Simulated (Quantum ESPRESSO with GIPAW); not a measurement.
# KSrCO3F: NMR parameters from first principles

Aim: the magnetic shielding of every site in KSrCO3F.

Main program and level: Quantum ESPRESSO with GIPAW 8.0dev (patched build); DFT, PBEsol, plane-wave PAW (pslibrary 1.0.0 recipes), scalar-relativistic, GIPAW; a patched development version of the program.

### Step 1. Set-up

It takes space group P-6m2 (No. 187, hexagonal). Conventional cell: a = 5.260 Å, b = 5.260 Å, c = 4.696 Å, α = 90.00°, β = 90.00°, γ = 120.00°. Sr has 2 F at 2.35 Å and 6 O at 2.64 Å nearest. Nearest to K lie 6 O at 2.92 Å and 3 F at 3.04 Å. F has 2 Sr at 2.35 Å and 3 K at 3.04 Å nearest. O has 1 C at 1.30 Å and 2 Sr at 2.64 Å and 2 K at 2.92 Å nearest. Nearest to C lie 3 O at 1.30 Å. Farther neighbours and most contacts between anions are not listed.

Coordinates:

```cif
data_structure
_symmetry_space_group_name_H-M 'P-6m2'
_symmetry_Int_Tables_number 187
_cell_length_a 5.2598
_cell_length_b 5.2598
_cell_length_c 4.6956
_cell_angle_alpha 90.000
_cell_angle_beta 90.000
_cell_angle_gamma 120.000
_cell_volume 112.50
loop_
_atom_site_label
_atom_site_type_symbol
_atom_site_symmetry_multiplicity
_atom_site_Wyckoff_symbol
_atom_site_fract_x
_atom_site_fract_y
_atom_site_fract_z
_atom_site_occupancy
Sr1 Sr 1 f 0.66667 0.33333 0.50000 1
K1 K 1 a 0.00000 0.00000 0.00000 1
F1 F 1 e 0.66667 0.33333 0.00000 1
O1 O 3 k 0.19092 0.80908 0.50000 1
C1 C 1 d 0.33333 0.66667 0.50000 1
```

The cell is an entry of the Crystallography Open Database; it need not be the form that is stable at ambient conditions.

This structure had its atoms relaxed beforehand (DFT, PBEsol, plane-wave PAW (pslibrary 1.0.0 recipes), Quantum ESPRESSO with GIPAW), starting from the database entry, since shieldings follow bond lengths closely.

### Step 2. The SCF step

GIPAW is a response on top of the ground state, so the wavefunctions come first. Their errors pass straight into the induced current, hence the tight threshold. No empty states are asked for: the response is solved without them. The mesh has a spacing of 0.35 Å⁻¹ at most. The PAW files were made with ld1.x from the pslibrary 1.0.0 recipes, with GIPAW reconstruction switched on (the recipe of F slightly mended, as the packaged one fails to give a sound file).

scf.in

```
&control
  calculation = 'scf'
  prefix = 'x'
  outdir = './tmp/'
  pseudo_dir = './'
/
&system
  ibrav = 0
  nat = 7
  ntyp = 5
  ecutwfc = 55
  ecutrho = 330
  nbnd = 24
/
&electrons
  conv_thr = 1.0d-10
  mixing_beta = 0.7
  electron_maxstep = 100
/
ATOMIC_SPECIES
  Sr 87.620 Sr.pbesol-spn-kjpaw_psl.1.0.0-gipaw.UPF
  K 39.098 K.pbesol-spn-kjpaw_psl.1.0.0-gipaw.UPF
  F 18.998 F.pbesol-n-kjpaw_psl.1.0.0-gipaw.UPF
  O 15.999 O.pbesol-n-kjpaw_psl.1.0.0-gipaw.UPF
  C 12.011 C.pbesol-n-kjpaw_psl.1.0.0-gipaw.UPF
CELL_PARAMETERS angstrom
  5.25980000 0.00000000 0.00000000
  -2.62990000 4.55512042 0.00000000
  0.00000000 0.00000000 4.69560000
ATOMIC_POSITIONS crystal
  Sr 0.66666667 0.33333333 0.50000000
  K -0.00000000 -0.00000000 0.00000000
  F 0.66666667 0.33333333 0.00000000
  O 0.19091705 0.80908295 0.50000000
  O 0.19091705 0.38183410 0.50000000
  O 0.61816590 0.80908295 0.50000000
  C 0.33333333 0.66666667 0.50000000
K_POINTS automatic
  4 4 4 0 0 0
```

Started as:

```sh
> mpirun -np 4 pw.x -nk 4 -in scf.in > scf.out
```

Log:

```text
using ibrav=0 with symmetry is DISCOURAGED, use correct ibrav instead

     bravais-lattice index     =            0
     lattice parameter (alat)  =       9.9396  a.u.
     unit-cell volume          =     759.2010 (a.u.)^3
     number of atoms/cell      =            7
     number of atomic types    =            5
     number of electrons       =        48.00
     number of Kohn-Sham states=           24
     kinetic-energy cutoff     =      55.0000  Ry
     charge density cutoff     =     330.0000  Ry
     scf convergence threshold =      1.0E-10
     mixing beta               =       0.7000
     number of iterations used =            8  plain     mixing
     Exchange-correlation= SLA-PW-PSX-PSC
                           (   1   4  10   8   0   0   0)
[...]
Sr               10.00    87.62000     Sr( 1.00)
     K                 9.00    39.09800     K ( 1.00)
     F                 7.00    18.99800     F ( 1.00)
     O                 6.00    15.99900     O ( 1.00)
     C                 4.00    12.01100     C ( 1.00)

     12 Sym. Ops. (no inversion) found
[...]
number of k points=    12
[...]
Dense  grid:    76899 G-vectors     FFT dimensions: (  60,  60,  54)

     Smooth grid:    41939 G-vectors     FFT dimensions: (  48,  48,  45)

     Check: negative core charge=   -0.000005

     Initial potential from superposition of free atoms

     starting charge      47.9743, renormalised to      48.0000
     Starting wfcs are   36 randomized atomic wfcs

     Self-consistent Calculation

     iteration #  1     ecut=    55.00 Ry     beta= 0.70
     Davidson diagonalization with overlap
     ethr =  1.00E-02,  avg # of iterations =  2.0

     total energy              =    -567.93335349 Ry
     estimated scf accuracy    <       1.36825799 Ry

     iteration #  2     ecut=    55.00 Ry     beta= 0.70
     Davidson diagonalization with overlap
     ethr =  2.85E-03,  avg # of iterations =  6.0

     total energy              =    -568.52747601 Ry
     estimated scf accuracy    <       1.66155325 Ry

     iteration #  3     ecut=    55.00 Ry     beta= 0.70
     Davidson diagonalization with overlap
     ethr =  2.85E-03,  avg # of iterations =  2.0

     total energy              =    -568.60128790 Ry
     estimated scf accuracy    <       0.32117024 Ry

[...]
total energy              =    -568.77989980 Ry
[...]
iteration # 20     ecut=    55.00 Ry     beta= 0.70
     Davidson diagonalization with overlap
     ethr =  1.14E-12,  avg # of iterations =  1.0

     total energy              =    -568.77989980 Ry
     estimated scf accuracy    <          5.1E-10 Ry

     iteration # 21     ecut=    55.00 Ry     beta= 0.70
     Davidson diagonalization with overlap
     ethr =  1.07E-12,  avg # of iterations =  5.0

     End of self-consistent calculation
     [one-electron energies left out]

!    total energy              =    -568.77989980 Ry
     total all-electron energy =     -8283.765642 Ry
     estimated scf accuracy    <          8.8E-12 Ry

     The total energy is the sum of the following terms:
     one-electron contribution =    -119.63177597 Ry
     hartree contribution      =      84.42975476 Ry
     xc contribution           =     -65.76433471 Ry
     ewald contribution        =    -181.86444707 Ry
     one-center paw contrib.   =    -285.94909680 Ry

     convergence has been achieved in  21 iterations
[...]
JOB DONE.
```

Wall time 37 s (4 MPI ranks of Arm Neoverse V1, shared host); peak memory 0.74 GiB; 2.5 min of CPU time.

It converged in 21 cycles to an estimated accuracy of 9e-12 Ry, on 12 irreducible k-points.

### Step 3. Shieldings

A uniform field breaks periodicity, so gipaw.x applies it as a wave of small q and takes the limit. It solves for the first-order states, builds the induced current and gets the field at each nucleus by Biot–Savart; the PAW spheres add what the smooth waves miss near the nuclei. pawproj makes the reconstruction use the PAW data sets' own projectors.

nmr.in

```
&inputgipaw
  job = 'nmr'
  prefix = 'x'
  tmp_dir = './tmp/'
  restart_mode = 'from_scratch'
  verbosity = 'low'
  q_gipaw = 0.01
  spline_ps = .true.
  conv_threshold = 1.0d-11
  use_nmr_macroscopic_shape = .false.
  pawproj(1) = .true.
  pawproj(2) = .true.
  pawproj(3) = .true.
  pawproj(4) = .true.
  pawproj(5) = .true.
/
```

Started as:

```sh
> mpirun -np 4 gipaw.x -in nmr.in > nmr.out
```

Log:

```text
[banner, memory and clock lines left out]
[a note of our patched build left out]

     Parallelizing q-star over 1 images

     IMPORTANT: XC functional enforced from input :
     Exchange-correlation= PBESOL
                           (   1   4  10   8   0   0   0)
     Any further DFT definition will be discarded
     Please, verify this is what you really want

     Check: negative core charge=   -0.000005
[...]
projs nearly linearly dependent: l=0  n1,n2= 1, 2  s=  0.99265140
[...]
projs nearly linearly dependent: l=0  n1,n2= 1, 2  s=  0.99583929
[...]
WARNING: some symmetry operations do not permute x, y and z, so the susceptibility and the shape term are
     wrong: all shieldings move alike (in wurtzite BN nosym gave 13 and 6 ppm more at 3 and 6 points an axis).
     Run pw.x with nosym, and raise the mesh until the susceptibility stays

     alpha_pv=     64.0256 eV

     spline_ps is .false., expect some extrapolation errors

     q-space interpolation up to    66.00 Rydberg

     GIPAW job: nmr
     NMR macroscopic correction: no
[...]
Computing the magnetic susceptibility     isolve=0    ethr=  0.1000E-10
     Starting from scratch
     k-point #    1 of    12      pool #  1    cpu time:       1.7
[...]
End of magnetic susceptibility calculation

     f-sum rule (1st term):
           -47.3687          0.0000          0.0000
             0.0000        -47.3687          0.0000
             0.0000         -0.0000        -47.3664

     f-sum rule (2nd term):
            -1.0503          0.0000          0.0000
             0.0000         -1.0503         -0.0000
             0.0000         -0.0000         -1.0558

     f-sum rule (should be   -48.4120):
           -48.4190          0.0000          0.0000
             0.0000        -48.4190         -0.0000
             0.0000         -0.0000        -48.4222

[... susceptibilities left out ...]
     Contributions to the NMR chemical shifts: -------------------------------

     Macroscopic shape contribution in ppm:                    0.00
             0.0000          0.0000          0.0000
             0.0000          0.0000          0.0000
             0.0000          0.0000          0.0000

     Core contribution in ppm:

     Atom  1  Sr  pos: (  0.500000  0.288675  0.446367)  core sigma:        3439.71
     Atom  2  K   pos: (  0.000000  0.000000  0.000000)  core sigma:        1192.38
     Atom  3  F   pos: (  0.500000  0.288675  0.000000)  core sigma:         305.83
     Atom  4  O   pos: ( -0.213624  0.700686  0.446367)  core sigma:         270.50
     Atom  5  O   pos: (  0.000000  0.330678  0.446367)  core sigma:         270.50
     Atom  6  O   pos: (  0.213624  0.700686  0.446367)  core sigma:         270.50
     Atom  7  C   pos: ( -0.000000  0.577350  0.446367)  core sigma:         199.99

     Bare contribution in ppm:

     Atom  1  Sr  pos: (  0.500000  0.288675  0.446367)  bare sigma:         103.50
[...]
Atom  2  K   pos: (  0.000000  0.000000  0.000000)  bare sigma:         124.32
[...]
Atom  3  F   pos: (  0.500000  0.288675  0.000000)  bare sigma:          76.17
[...]
Atom  4  O   pos: ( -0.213624  0.700686  0.446367)  bare sigma:           9.51
[...]
Atom  5  O   pos: (  0.000000  0.330678  0.446367)  bare sigma:           9.51
[...]
Atom  6  O   pos: (  0.213624  0.700686  0.446367)  bare sigma:           9.51
[...]
Atom  7  C   pos: ( -0.000000  0.577350  0.446367)  bare sigma:         -87.63
[...]
Diamagnetic contribution in ppm:

     Atom  1  Sr  pos: (  0.500000  0.288675  0.446367)  dia sigma:         -26.20
[...]
Atom  2  K   pos: (  0.000000  0.000000  0.000000)  dia sigma:          -3.51
[...]
Atom  3  F   pos: (  0.500000  0.288675  0.000000)  dia sigma:          43.04
[...]
Atom  4  O   pos: ( -0.213624  0.700686  0.446367)  dia sigma:          17.64
[...]
Atom  5  O   pos: (  0.000000  0.330678  0.446367)  dia sigma:          17.64
[...]
Atom  6  O   pos: (  0.213624  0.700686  0.446367)  dia sigma:          17.64
[...]
Atom  7  C   pos: ( -0.000000  0.577350  0.446367)  dia sigma:           4.34
[...]
Paramagnetic contribution in ppm:

     Atom  1  Sr  pos: (  0.500000  0.288675  0.446367)  para sigma:       -1435.19
[...]
Atom  2  K   pos: (  0.000000  0.000000  0.000000)  para sigma:        -201.76
[...]
Atom  3  F   pos: (  0.500000  0.288675  0.000000)  para sigma:         102.66
[...]
Atom  4  O   pos: ( -0.213624  0.700686  0.446367)  para sigma:         -34.85
[...]
Atom  5  O   pos: (  0.000000  0.330678  0.446367)  para sigma:         -34.85
[...]
Atom  6  O   pos: (  0.213624  0.700686  0.446367)  para sigma:         -34.85
[...]
Atom  7  C   pos: ( -0.000000  0.577350  0.446367)  para sigma:        -100.10
[...]
Paramagnetic US occ-occ contribution in ppm:

     Atom  1  Sr  pos: (  0.500000  0.288675  0.446367)  para_oo sigma:          -5.05
[...]
Atom  2  K   pos: (  0.000000  0.000000  0.000000)  para_oo sigma:          -0.46
[...]
Atom  3  F   pos: (  0.500000  0.288675  0.000000)  para_oo sigma:           0.46
[...]
Atom  4  O   pos: ( -0.213624  0.700686  0.446367)  para_oo sigma:          -1.79
[...]
Atom  5  O   pos: (  0.000000  0.330678  0.446367)  para_oo sigma:          -1.79
[...]
Atom  6  O   pos: (  0.213624  0.700686  0.446367)  para_oo sigma:          -1.79
[...]
Atom  7  C   pos: ( -0.000000  0.577350  0.446367)  para_oo sigma:          -0.51
[...]
Paramagnetic US L_R Q_R contribution in ppm:

     Atom  1  Sr  pos: (  0.500000  0.288675  0.446367)  para_lq sigma:         792.98
[...]
Atom  2  K   pos: (  0.000000  0.000000  0.000000)  para_lq sigma:         105.55
[...]
Atom  3  F   pos: (  0.500000  0.288675  0.000000)  para_lq sigma:        -312.20
[...]
Atom  4  O   pos: ( -0.213624  0.700686  0.446367)  para_lq sigma:        -215.51
[...]
Atom  5  O   pos: (  0.000000  0.330678  0.446367)  para_lq sigma:        -215.51
[...]
Atom  6  O   pos: (  0.213624  0.700686  0.446367)  para_lq sigma:        -215.51
[...]
Atom  7  C   pos: ( -0.000000  0.577350  0.446367)  para_lq sigma:         -29.23
[...]
Total NMR chemical shifts in ppm: ---------------------------------------
     (adopting the Simpson convention for anisotropy and asymmetry)-----------

     Atom  1  Sr  pos: (  0.500000  0.288675  0.446367)  Total sigma:        2869.76
          2813.5372         -0.0000          0.0000
            -0.0000       2813.5372          0.0000
             0.0000          0.0000       2982.2005

     Sr      1    anisotropy:    168.66    eta:    0.0000
[...]
Atom  2  K   pos: (  0.000000  0.000000  0.000000)  Total sigma:        1216.53
          1209.4642         -0.0000         -0.0000
            -0.0000       1209.4642          0.0000
             0.0000         -0.0000       1230.6573

     K       2    anisotropy:     21.19    eta:    0.0000
[...]
Atom  3  F   pos: (  0.500000  0.288675  0.000000)  Total sigma:         215.96
           120.9132         -0.0000         -0.0000
            -0.0000        120.9132         -0.0000
            -0.0000          0.0000        406.0398

     F       3    anisotropy:    285.13    eta:    0.0000
[...]
Atom  4  O   pos: ( -0.213624  0.700686  0.446367)  Total sigma:          45.50
            -5.4093        -25.7985         -0.0000
           -25.7985        -35.1988         -0.0000
            -0.0000          0.0000        177.1018

     O       4    anisotropy:    197.41    eta:    0.4527
[...]
Atom  5  O   pos: (  0.000000  0.330678  0.446367)  Total sigma:          45.50
[... its tensor is left out ...]
     Atom  6  O   pos: (  0.213624  0.700686  0.446367)  Total sigma:          45.50
[... its tensor is left out ...]
     Atom  7  C   pos: ( -0.000000  0.577350  0.446367)  Total sigma:         -13.15
           -37.6304         -0.0000          0.0000
            -0.0000        -37.6304         -0.0000
             0.0000         -0.0000         35.7987

     C       7    anisotropy:     73.43    eta:    0.0000
[...]
```

Run time: 3.7 min. Hardware: 4 MPI ranks; peak memory 0.48 GiB; 15 min of CPU time.

The f-sum rule is met to 0.010 of 48.4 (0.02 %). Converged shieldings require that this miss be small, but a small miss does not prove them. gipaw.x warns that with these symmetry operations the susceptibility and the shape term are unreliable; the other terms are not touched.

From the symmetric part of each tensor, with principal values σ11 ≤ σ22 ≤ σ33: σ_iso is their mean, the span is σ33 − σ11 and the skew 3(σ_iso − σ22)/span. (gipaw.x prints an anisotropy in another convention.)

| site | atom no. | atoms in cell | σ_iso (ppm) | span (ppm) | skew |
| --- | --- | --- | --- | --- | --- |
| Sr | 1 | 1 | 2870 | 169 | 1.00 |
| K | 2 | 1 | 1216.5 | 21.2 | 1.00 |
| F | 3 | 1 | 216.0 | 285.1 | 1.00 |
| O | 4 | 3 | 45.5 | 227.2 | 0.48 |
| C | 7 | 1 | -13.2 | 73.4 | 1.00 |

The macroscopic shape term is switched off. For a spherical sample the valence susceptibility of this run would add about 6 ppm to every site, a rough estimate, since the susceptibility converges slowly and lacks part of the PAW terms, above all in hexagonal and trigonal cells. Differences within the crystal don't depend on it, but shieldings of different compounds can't be compared to better than a few ppm without it.

An axis of order three or more runs through Sr, K, F and C, so two principal values coincide and the skew is ±1. In this run the largest span is that of F (site symmetry -6m2), with principal values 120.9, 120.9 and 406.0 ppm. On O the middle shielded direction lies along its short bond to C.

17O, 39K and 87Sr also have a quadrupolar coupling here. It is not given: on PAW files the efg job of this gipaw.x leaves out the augmentation charge of neighbouring atoms and can miss by tens of per cent.

### Step 4. From shieldings to shifts

Spectra are read against a reference compound, and shifts rise as shieldings fall. A slope other than one corrects for the functional's tendency to overstate or understate differences of shielding.

To turn shieldings into shifts, lines fitted to measured solids are used. 19F: δ = (90.6 − σ) / 1.258, zero at CFCl3, fitted to 14 measured values, from BaF2, BaLiF3, CdF2, InF3, K3YF6, KF, LiF, MgF2 and NaF and others, with a scatter of 7.1 ppm r.m.s. (CaF2 and ScF3 fall off this line, as semilocal functionals put their cations' empty d or f shells too low, and are left out), on σ without the shape term; 13C: δ = (162.2 − σ), zero at TMS, fitted to 5 measured values, from C, Li2CO3, MgCO3, Na2CO3 and SiC, with a scatter of 0.85 ppm r.m.s., on σ without the shape term. Kinds of site that fitted badly were split off after the misses were seen, so the scatter is that of the points kept.

Covalently bonded atoms count as neighbours within 1.18 times the sum of their radii. Otherwise a cation's neighbours lie within 1.2 times its shortest bond (1.3 for large cations, each anion's radius taken off where they differ), and an anion's are the cations that count it.

| site | atom no. | atoms in cell | surroundings | bonds (Å) | δ_iso (ppm) |
| --- | --- | --- | --- | --- | --- |
| Sr | 1 | 1 | SrF2O6 | 2.35 to 2.64 | - |
| K | 2 | 1 | KF3O6 | 2.92 to 3.04 | - |
| F | 3 | 1 | bound to Sr2K3 | 2.35 to 3.04 | -99.7 |
| O | 4 | 3 | bound to CSr2K2 | 1.30 to 2.92 | - |
| C | 7 | 1 | CO3 | 1.297 | 175.4 |

Simulated spectrum: 19F MAS at 25 kHz, 20 T (801.6 MHz), lines broadened by 2 ppm; rigid lattice, with dipolar and J couplings left out. Its lines over 1.5 % of the strongest:

| δ (ppm) | area |
| --- | --- |
| 25.0 | 0.03 |
| -6.1 | 0.19 |
| -37.3 | 0.87 |
| -68.5 | 1.00 |
| -99.7 | 0.50 |
| -130.9 | 0.11 |
| -162.1 | 0.55 |
| -193.3 | 0.32 |
| -224.5 | 0.21 |
| -255.7 | 0.07 |
| -286.9 | 0.02 |

Spinning sidebands lie 31.2 ppm apart.

Simulated spectrum, 13C MAS at 30 kHz, 16.4 T (175.6 MHz), lines broadened by 0.8 ppm; rigid lattice, with dipolar and J couplings left out: a single narrow line at 175.4 ppm.

### Step 5. Summary of results

| Quantity | Value |
| --- | --- |
| 19F shift | -99.7 ppm |
| 13C shift | 175.4 ppm |
| 17O shielding without shape term | 45.5 ppm |
| 39K shielding without shape term | 1216.5 ppm |
| 87Sr shielding without shape term | 2870 ppm |

19F has one site (bound to Sr2K3), with isotropic shift -99.7 ppm. 13C has one site (CO3), with isotropic shift 175.4 ppm. No sound run at another cutoff or mesh is at hand, so convergence rests on the f-sum rule and on experience with these files. The scalar-relativistic files are used with non-relativistic response operators, which weighs most on the heavy atoms' own shieldings. This build of gipaw.x prints that it is not audited and that its numbers are no references by themselves. It also reports spline_ps as false although the input sets it; why was not traced.

[Banner, clock, file and message-heading lines were taken out of the pw.x and gipaw.x logs.]

[Logs are printed without paths, hosts, clocks, repeated set-up lines and the standing remarks that a program may print on its own settings, such as how far it seeks lower states.]

[Hosts, paths, dates, database ids (printed as entryN), source tags and the programs' standing remarks are cut or masked in the printed files.]

[Where no reference line passes its bar on scatter, no shift is given, so a measured shift of this compound may stand uncompared.]
